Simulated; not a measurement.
## Changed inputs in constrained RPA: CrO2 (P4_2/mnm)

Aim: hold the target of a cRPA run on CrO2 (P4_2/mnm) and move one thing at a time.

Program: an electronic-structure code. Level of theory: constrained RPA on PBE, plane waves, PAW. Results are calculated unless marked as measured.

## (1) Starting point

Symmetry: P4_2/mnm, No. 136, tetragonal system. Conventional cell: a = 4.421 Å, b = 4.421 Å, c = 2.917 Å, α = 90.00°, β = 90.00°, γ = 90.00°. Cr has 6 O at 1.88 to 1.92 Å nearest. O has 3 Cr at 1.88 to 1.92 Å nearest. Farther neighbours and most contacts between anions are not listed.

The cell and positions come from the Crystallography Open Database and are kept as given unless a step says otherwise. The program's search for lower electronic states was switched off, so nothing shows that the state found is the lowest. The default PAW set here is soft_2. Its files were made with PBE.

## (2) Base: Cr d, bands v2 to c8, 4×4×6 mesh, medium accuracy

Constrained RPA screens the interaction with every transition except those inside the target bands, which a later many-body model would treat itself.

File input.yaml:

```yaml
crystal:
  lattice:
    - [3.12611908, 2.2105, 2.2105]
    - [3.12611908, -2.2105, -2.2105]
    - [0.0, 2.06263048, -2.06263048]
  atoms:
    - { symbol: Cr, position: [0.0, 0.0, 0.0] }
    - { symbol: Cr, position: [0.5, 0.5, 0.5] }
    - { symbol: O, position: [0.301, 0.301, 0.0] }
    - { symbol: O, position: [0.199, 0.801, 0.5] }
    - { symbol: O, position: [0.699, 0.699, 0.0] }
    - { symbol: O, position: [0.801, 0.199, 0.5] }
kpoints:
  mp_grid: { grid: [8, 8, 12] }
hamiltonian:
  xc: pbe
scf:
  occupations: { method: gaussian, width: 0.08 }
  n_extra_bands: 24
  max_iter: 150
  lower_state_search: "off"
output:
  crpa:
    kmesh: [4, 4, 6]
    target_bands: [v2, c8]
    projections: [{ species: Cr, l: d, shell: 3 }]
  local_orbitals:
    kmesh: [8, 8, 12]
    orbitals: [{ species: Cr, l: d, shell: 3 }]
    window: { bands: [v2, c8] }
    seedname: lo
```

Command:

```
> dft run input.yaml --threads 8 --pin off --max-ram 14745MiB --backend cpu --events-out ev --progress --plain --runs-dir out
```

Numbers of over 12 decimals in the logs are rounded to 6 here.

Log:

```text
scf.n_extra_bands = 24 over 26 filled bands (N_el = 52.0): the run solves 50 bands
Engine: dft, aarch64-unknown-linux-gnu
Pseudopotentials: kind: paw
Pseudopotential: Cr, paw, valence charge 14, recommended cutoff 420 eV (normal), Cr.paw
Pseudopotential: O, paw, valence charge 6, recommended cutoff 420 eV (normal), O.paw
Functional definition: PBE
  parameter kappa = 0.804
  parameter beta = 0.066725
  exchange = pbe_x(kappa = kappa, mu = beta*pi^2/3)
  correlation = pbe_c(beta = beta)
Crystal: 6 atoms, lattice volume = 57.013 Å³
Basis set: ecut = 420 eV, 1121 PW (Γ)
Bands: 50, of which v1, the nominal top of the filled ones, is band 26 counted from 1 (25 counted from 0)
Symmetry: 16 space group operations
Space group: P42/mnm (ITA 136), of the structure as read, at distance tolerance 3.8e-5 Å
k-points: 105 of 768
Non-local potential: Cr, projectors of the file, l = 0: 3, l = 1: 2, l = 2: 3, l = 3: 1
Non-local potential: O, projectors of the file, l = 0: 2, l = 1: 2, l = 2: 1
PAW form: soft (Blöchl's): semilocal exchange-correlation on the pseudo side does not see the compensation charge
PAW one-centre angular grid: Cr, 590 points (default); XC on 64 Gauss nodes
PAW one-centre angular grid: O, 110 points (default); XC on 64 Gauss nodes
Initial density: superposition of atomic densities (neutral atoms: chi_scale 0, normalization atom), corrected by the library's trained network
Initial wavefunctions: pseudopotential atomic-orbital guess
Functional: x = pbe(κ = 0.804, μ = 0.219515), c = pbe(β = 0.066725)
SCF iter   1: F=—  HF=-9025.542541 eV  |F-HF|=—  |Δ(HF+E_count)|=         —  Δρ=1.07e-2  dr2=4.24e-2  ethr=1.77e-3  ⟨swp⟩=5.1  Hψ=19868  notcnv=0  defer=686
preconditioner: auto → LDOS  [metal: Δε(μ)=0.009 eV  Ē_g=19.547 eV  σ=0.080 eV  W_gap=0.06  n_scr=18 (ndim 8)  ℏωp=29.5 eV  f_vac=0.021  D(μ)=8.40/eV (n_scr^D=144)  β→1.0]
SCF iter   2: F=—  HF=-9025.541876 eV  |F-HF|=—  |Δ(HF+E_count)|=   6.65e-4  Δρ=7.35e-3  dr2=1.26e-2  ethr=8.16e-5  ⟨swp⟩=1.8  Hψ=7201  notcnv=0  defer=1221
SCF iter   3: F=—  HF=-9025.537885 eV  |F-HF|=—  |Δ(HF+E_count)|=   3.99e-3  Δρ=2.85e-3  dr2=2.43e-3  ethr=2.42e-5  ⟨swp⟩=1.8  Hψ=5559  notcnv=0  defer=1221
SCF iter   4: F=—  HF=-9025.537431 eV  |F-HF|=—  |Δ(HF+E_count)|=   4.54e-4  Δρ=9.47e-4  dr2=3.67e-4  ethr=4.68e-6  ⟨swp⟩=1.0  Hψ=3576  notcnv=0  defer=1221
SCF iter   5: F=—  HF=-9025.537362 eV  |F-HF|=—  |Δ(HF+E_count)|=   6.96e-5  Δρ=1.90e-4  dr2=1.63e-5  ethr=7.05e-7  ⟨swp⟩=1.0  Hψ=3581  notcnv=0  defer=1221
SCF iter   6: F=—  HF=-9025.537364 eV  |F-HF|=—  |Δ(HF+E_count)|=   2.12e-6  Δρ=3.20e-5  dr2=2.26e-7  ethr=3.14e-8  ⟨swp⟩=1.7  Hψ=3852  notcnv=0  defer=1221
[...]
cRPA screening: q 19/96 (q-point 10)
cRPA screening: q 23/96 (q-point 11)
cRPA screening: q 27/96 (q-point 12)
cRPA screening: q 31/96 (q-point 13)
[...]
cRPA screening: q 91/96 (q-point 61)
cRPA screening: q 92/96 (q-point 62)
cRPA screening: q 94/96 (q-point 63)
cRPA screening: q 96/96 (q-point 64)
SCF converged after 7 iterations
Free energy (F): -9025.537364 eV
Harris-Foulkes:  -9025.537364 eV  (|F-HF|=7.62e-9)
Internal energy: -9025.508793 eV  (E = F + TS)
E sigma→0 (E₀):  -9025.523078 eV
Entropy (-TS):   -0.028572 eV (-4.762 meV/atom)
Fermi energy:    11.058822 eV
--- Per-component energies (eV) ---
  E_band       = -506.772100
  E_kinetic    = 1375.508696
  E_local      = -4404.619336  (includes V_loc(G=0)·N_el)
  E_nonlocal   = 343.709326
  E_hartree    = 1757.511116
  E_xc         = -571.105509
  E_vxc        = -728.589555  (∫ρ·V_xc dr)
  E_paw        = -3014.381488  (= ΣΔE_a)
  E_vpaw       = -607.807386  (= ΣTr[D̂ρ^β])
  E_aug_tail   = 0.010856  (compensation charges beyond the density's cutoff)
  E_ewald      = -4512.142452
  E_smearing   = -0.028572  (= −TS)
  E_closure    = -0.000000  (closes the sum)
  Σ components = -9025.537364   (vs F -9025.537364, Δ=0.00e0)
--- Band table (eV; the first three rows and the last of 105) ---
  k-point 0: bands = [... 22 lower, 9.3388, 9.8197, 10.2822, 10.5220, 10.6590, 10.6590, 10.6620, 12.6949, ... 20 higher]
  k-point 1: bands = [... 22 lower, 9.0933, 9.7751, 10.5031, 10.5801, 10.6272, 10.8589, 10.8589, 12.7987, ... 20 higher]
  k-point 2: bands = [... 22 lower, 8.5727, 9.5647, 10.6106, 10.6899, 10.8525, 11.2435, 11.2435, 12.6755, ... 20 higher]
  k-point 104: bands = [... 22 lower, 9.0252, 9.0252, 11.2152, 11.2152, 11.2528, 11.2528, 11.5690, 11.5690, ... 20 higher]
--- cRPA (band scheme, projected local orbitals): target bands 25..34 (1-based), 10 Wannier function(s), 4×4×6 mesh, 68 bands' worth read of 73 solved, ecut_chi 136.0 eV, v(q+G=0) probe_charge, pair densities all_electron ---
  bands read: the sum over 68 bands ends inside a degenerate multiplet in 2 slots, whose members it reads at an even weight; the widest, k=2: bands 68 to 69 (counted from 1) at 1/2 each
  χ-basis size per q: N_G = 197..216
  window electrons = 4.0000, filled by tetrahedron_uncorrected; constrained ε̄⁻¹(q = 0, 0) head = 0.149995; min gauge Gram eig = 0.5248
  Kanamori averages over each shell's own Wannier functions (sites counted from 0, functions from 1):
  Each shell's averages of U are screened by what lies outside the whole window alone: parameters of one model of all the shells.
    Site 0, 3D, 5 of 5 d orbitals (Wannier functions 1, 2, 3, 4, 5; wannier90's mr 1, 2, 3, 4, 5):
      screened: U = 3.1651 eV, U' = 2.2825 eV, J = 0.4221 eV
      screened, to within: U = 3.8e-3 eV, U' = 3.8e-3 eV, J = 5.1e-4 eV
      bare: V = 17.5109 eV, V' = 16.2650 eV, J = 0.5663 eV
    Site 1, 3D, 5 of 5 d orbitals (Wannier functions 6, 7, 8, 9, 10; wannier90's mr 1, 2, 3, 4, 5):
      screened: U = 3.1359 eV, U' = 2.2898 eV, J = 0.4294 eV
      screened, to within: U = 3.7e-3 eV, U' = 3.7e-3 eV, J = 5.3e-4 eV
      bare: V = 17.4213 eV, V' = 16.2874 eV, J = 0.5887 eV
  Hermiticity witness max|P − P†| over intra, direct and exchange elements: 9.33e-15 eV (screened), 3.55e-15 eV (bare)
  Reality witness max|Im| over intra, direct and exchange elements: 1.28e-11 eV (screened), 4.23e-12 eV (bare)
```

Elapsed: 8.1 min, on 8 threads of Arm Neoverse V2, shared host; peak memory 0.84 GiB.

Numbers from this step:

```yaml
u: 3.165 eV
u_prime_inter_orbital: 2.283 eV
j: 0.4221 eV
bare_v: 17.51 eV
bare_j: 0.5663 eV
stated_bound_on_u: 0.003753 eV
u_over_bare_v: 0.1808
electrons_in_the_window: 4.000
head_of_the_constrained_inverse_dielectric_matrix: 0.1500
least_eigenvalue_of_the_projection_s_overlap: 0.5248
target_functions: 10
bands_in_the_sums: 68
r_m_s_miss_of_the_model_bands: 3.80e-4 eV
width_of_the_target_bands: 5.711 eV
weight_of_the_projected_orbitals_in_the_window: 0.7224
```

On the Cr d shell, screening brings the on-site interaction from 17.5 eV down to U = 3.17 eV.

## (3) Changed: 2×2×4 mesh

input.yaml: that of step 2 with these lines changed.

```diff
@@ -23,9 +23,4 @@
   crpa:
-    kmesh: [4, 4, 6]
+    kmesh: [2, 2, 4]
     target_bands: [v2, c8]
     projections: [{ species: Cr, l: d, shell: 3 }]
-  local_orbitals:
-    kmesh: [8, 8, 12]
-    orbitals: [{ species: Cr, l: d, shell: 3 }]
-    window: { bands: [v2, c8] }
-    seedname: lo
```

Log:

```text
[...]
Crystal: 6 atoms, lattice volume = 57.013 Å³
Basis set: ecut = 420 eV, 1121 PW (Γ)
Bands: 50, of which v1, the nominal top of the filled ones, is band 26 counted from 1 (25 counted from 0)
Symmetry: 16 space group operations
[...]
k-points: 105 of 768
[...]
SCF iter   1: F=—  HF=-9025.542541 eV  |F-HF|=—  |Δ(HF+E_count)|=         —  Δρ=1.07e-2  dr2=4.24e-2  ethr=1.77e-3  ⟨swp⟩=5.1  Hψ=19868  notcnv=0  defer=686
[...]
SCF iter   7: F=-9025.537364 eV  HF=-9025.537364 eV  |F-HF|=7.62e-9  |Δ(HF+E_count)|=   4.76e-7  Δρ=8.43e-6  dr2=2.86e-8  ethr=1.92e-10  ⟨swp⟩=8.9  Hψ=21838  notcnv=0
SCF 1 converged in 7 iterations: F = -9025.537364 eV  dr2 = 2.86e-8
[...]
NSCF: frozen V_eff on 9 k-points
[...]
cRPA screening: q 1/16
cRPA screening: q 2/16
cRPA screening: q 4/16 (q-point 3)
cRPA screening: q 5/16
cRPA screening: q 7/16 (q-point 6)
cRPA screening: q 11/16 (q-point 7)
cRPA screening: q 13/16
cRPA screening: q 14/16
cRPA screening: q 16/16 (q-point 15)
SCF converged after 7 iterations
Free energy (F): -9025.537364 eV
[...]
Internal energy: -9025.508793 eV  (E = F + TS)
E sigma→0 (E₀):  -9025.523078 eV
Entropy (-TS):   -0.028572 eV (-4.762 meV/atom)
Fermi energy:    11.058822 eV
[...]
--- Band table (eV; the first three rows and the last of 105) ---
  k-point 0: bands = [... 22 lower, 9.3388, 9.8197, 10.2822, 10.5220, 10.6590, 10.6590, 10.6620, 12.6949, ... 20 higher]
  k-point 1: bands = [... 22 lower, 9.0933, 9.7751, 10.5031, 10.5801, 10.6272, 10.8589, 10.8589, 12.7987, ... 20 higher]
  k-point 2: bands = [... 22 lower, 8.5727, 9.5647, 10.6106, 10.6899, 10.8525, 11.2435, 11.2435, 12.6755, ... 20 higher]
  k-point 104: bands = [... 22 lower, 9.0252, 9.0252, 11.2152, 11.2152, 11.2528, 11.2528, 11.5690, 11.5690, ... 20 higher]
[...]
χ-basis size per q: N_G = 196..216
[...]
screened: U = 3.1404 eV, U' = 2.2480 eV, J = 0.4278 eV
      screened, to within: U = 3.6e-3 eV, U' = 3.6e-3 eV, J = 5.3e-4 eV
      bare: V = 17.7060 eV, V' = 16.4506 eV, J = 0.5712 eV
[...]
screened: U = 3.1122 eV, U' = 2.2551 eV, J = 0.4348 eV
      screened, to within: U = 3.6e-3 eV, U' = 3.6e-3 eV, J = 5.5e-4 eV
      bare: V = 17.6169 eV, V' = 16.4729 eV, J = 0.5934 eV
[...]
```

The job ended after 33 s (8 threads; peak memory 0.69 GiB).

This step gave:

```yaml
u: 3.140 eV
u_prime_inter_orbital: 2.248 eV
j: 0.4278 eV
bare_v: 17.71 eV
bare_j: 0.5712 eV
stated_bound_on_u: 0.003599 eV
u_over_bare_v: 0.1774
electrons_in_the_window: 4.000
head_of_the_constrained_inverse_dielectric_matrix: 0.1264
least_eigenvalue_of_the_projection_s_overlap: 0.5248
target_functions: 10
bands_in_the_sums: 68
width_of_the_target_bands: 5.711 eV
weight_of_the_projected_orbitals_in_the_window: 0.7224
```

On the Cr d shell, screening brings the on-site interaction from 17.7 eV down to U = 3.14 eV.

## (4) Changed: 2×2×2 mesh

input.yaml: that of step 3 with these lines changed.

```diff
@@ -23,3 +23,3 @@
   crpa:
-    kmesh: [2, 2, 4]
+    kmesh: [2, 2, 2]
     target_bands: [v2, c8]
```

Log:

```text
[...]
Crystal: 6 atoms, lattice volume = 57.013 Å³
Basis set: ecut = 420 eV, 1121 PW (Γ)
Bands: 50, of which v1, the nominal top of the filled ones, is band 26 counted from 1 (25 counted from 0)
Symmetry: 16 space group operations
[...]
k-points: 105 of 768
[...]
χ-basis size per q: N_G = 197..216
[...]
screened: U = 3.1681 eV, U' = 2.2417 eV, J = 0.4439 eV
      screened, to within: U = 3.6e-3 eV, U' = 3.6e-3 eV, J = 5.6e-4 eV
      bare: V = 18.1704 eV, V' = 16.8834 eV, J = 0.5871 eV
[...]
screened: U = 3.1422 eV, U' = 2.2481 eV, J = 0.4504 eV
      screened, to within: U = 3.5e-3 eV, U' = 3.5e-3 eV, J = 5.8e-4 eV
      bare: V = 18.0884 eV, V' = 16.9039 eV, J = 0.6076 eV
[...]
[key lines of the parts left out:]
SCF converged after 7 iterations
Free energy (F): -9025.537364 eV
Fermi energy:    11.058822 eV
```

Wall time 16 s (8 threads); peak memory 0.65 GiB; 1.8 min of CPU time.

This step gave:

| Item | Value |
| --- | --- |
| U | 3.168 eV |
| U prime (inter-orbital) | 2.242 eV |
| J | 0.4439 eV |
| bare V | 18.17 eV |
| bare J | 0.5871 eV |
| stated bound on U | 0.003527 eV |
| U over bare V | 0.1744 |
| electrons in the window | 4.000 |
| head of the constrained inverse dielectric matrix | 0.09535 |
| least eigenvalue of the projection's overlap | 0.5248 |
| target functions | 10 |
| bands in the sums | 68 |
| width of the target bands | 5.711 eV |
| weight of the projected orbitals in the window | 0.7224 |

On the Cr d shell, screening brings the on-site interaction from 18.2 eV down to U = 3.17 eV.

## (5) Changed: sums over states

input.yaml: that of step 4 with these lines changed.

```diff
@@ -23,4 +23,7 @@
   crpa:
-    kmesh: [2, 2, 2]
+    kmesh: [4, 4, 6]
     target_bands: [v2, c8]
     projections: [{ species: Cr, l: d, shell: 3 }]
+    accuracy: sum_over_states
+    n_empty_bands: 52
+    ecut_chi: 70
```

Log:

```text
[...]
Crystal: 6 atoms, lattice volume = 57.013 Å³
Basis set: ecut = 420 eV, 1121 PW (Γ)
Bands: 50, of which v1, the nominal top of the filled ones, is band 26 counted from 1 (25 counted from 0)
Symmetry: 16 space group operations
[...]
k-points: 105 of 768
[...]
χ-basis size per q: N_G = 68..88
[...]
U and J over all bands: no bound (output.crpa.accuracy: sum_over_states); those below are of the sums over the bands read on the sphere of ecut_chi, with what the atoms add
[...]
screened: U = 3.3917 eV, U' = 2.3994 eV, J = 0.4763 eV
      bare: V = 17.5109 eV, V' = 16.2650 eV, J = 0.5663 eV
[...]
screened: U = 3.3604 eV, U' = 2.4073 eV, J = 0.4842 eV
      bare: V = 17.4213 eV, V' = 16.2874 eV, J = 0.5887 eV
[...]
[key lines of the parts left out:]
SCF converged after 7 iterations
Free energy (F): -9025.537364 eV
Fermi energy:    11.058822 eV
```

The job ended after 24 s (8 threads; peak memory 0.67 GiB).

This variant gives U = 3.39 eV against 3.17 eV. It is a finite sum over empty states with no bound on its error and stays out of the table below.

## (6) Changed: sums over states on smooth products

input.yaml: that of step 5 with these lines changed.

```diff
@@ -27,3 +27,4 @@
     accuracy: sum_over_states
+    pair_densities: pseudo
     n_empty_bands: 52
-    ecut_chi: 70
+    ecut_chi: 136
```

Log:

```text
[...]
Crystal: 6 atoms, lattice volume = 57.013 Å³
Basis set: ecut = 420 eV, 1121 PW (Γ)
Bands: 50, of which v1, the nominal top of the filled ones, is band 26 counted from 1 (25 counted from 0)
Symmetry: 16 space group operations
[...]
k-points: 105 of 768
[...]
k-point 104: bands = [... 22 lower, 9.0252, 9.0252, 11.2152, 11.2152, 11.2528, 11.2528, 11.5690, 11.5690, ... 20 higher]
[...]
χ-basis size per q: N_G = 197..216
[...]
screened: U = 3.4117 eV, U' = 2.3309 eV, J = 0.5235 eV
      bare: V = 17.5109 eV, V' = 16.2650 eV, J = 0.5663 eV
[...]
screened: U = 3.3866 eV, U' = 2.3372 eV, J = 0.5298 eV
      bare: V = 17.4213 eV, V' = 16.2874 eV, J = 0.5887 eV
[...]
[key lines of the parts left out:]
SCF converged after 7 iterations
Free energy (F): -9025.537364 eV
Fermi energy:    11.058822 eV
```

Elapsed: 20 s, on 8 threads; peak memory 0.57 GiB; 2.4 min of CPU time.

This variant gives U = 3.41 eV against 3.17 eV. It is a finite sum over empty states with no bound on its error and stays out of the table below.

## (7) Changed: more bands than orbitals

input.yaml: that of step 6 with these lines changed.

```diff
@@ -24,7 +24,3 @@
     kmesh: [4, 4, 6]
-    target_bands: [v2, c8]
+    target_bands: [v2, c9]
     projections: [{ species: Cr, l: d, shell: 3 }]
-    accuracy: sum_over_states
-    pair_densities: pseudo
-    n_empty_bands: 52
-    ecut_chi: 136
```

Log:

```text
Error: invalid value for `output.crpa.projections`: 10 orbital(s) selected but the target window spans 11 band(s); name one orbital per band of it
```

Elapsed: 0.05 s, on 8 threads; peak memory 0.074 GiB.

The program refused the input before any cycle.

The program's message: “Error: invalid value for `output.crpa.projections`: 10 orbital(s) selected but the target window spans 11 band(s); name one orbital per band of it”

The fault put into this input: more bands than orbitals.

## (8) Side by side

Times are wall times on 8 threads of Arm Neoverse V2, shared host, good to a factor of about two.

| run | bare V (eV) | U (eV) | J (eV) | bound on U (eV) | width (eV) | time |
| --- | --- | --- | --- | --- | --- | --- |
| target window | 17.51 | 3.165 | 0.422 | 0.0038 | 5.71 | 8.1 min |
| 2×2×4 mesh | 17.71 | 3.140 | 0.428 | 0.0036 | 5.71 | 33 s |
| 2×2×2 mesh | 18.17 | 3.168 | 0.444 | 0.0035 | 5.71 | 16 s |

## (9) Results

```
target window : U 3.17 eV, J 0.42 eV
2×2×4 mesh    : U 3.14 eV, J 0.43 eV
2×2×2 mesh    : U 3.17 eV, J 0.44 eV
```

2×2×4 mesh moves U by −0.02 eV at 0.068 times the time. 2×2×2 mesh moves U by +0.003 eV (within the solver's bounds, for the mean over orbitals) at 0.033 times the time. The printed bound covers the solver alone, not the mesh, and no denser mesh than the base was run. The parent state is non-magnetic and the interaction static (zero frequency); U depends on the window and the orbitals, so it belongs to this model alone.

[Paths, hosts, dates, memory and timing lines, banners, echoed tables and standing remarks are left out of the program output.]

[Logs are printed without paths, hosts, clocks, repeated set-up lines and the standing remarks that a program may print on its own settings, such as how far it seeks lower states.]

[Runs of the session that timed out or met a known fault of the program may be left out.]

[Hosts, paths, dates, database ids (printed as entryN), source tags and the programs' standing remarks are cut or masked in the printed files.]
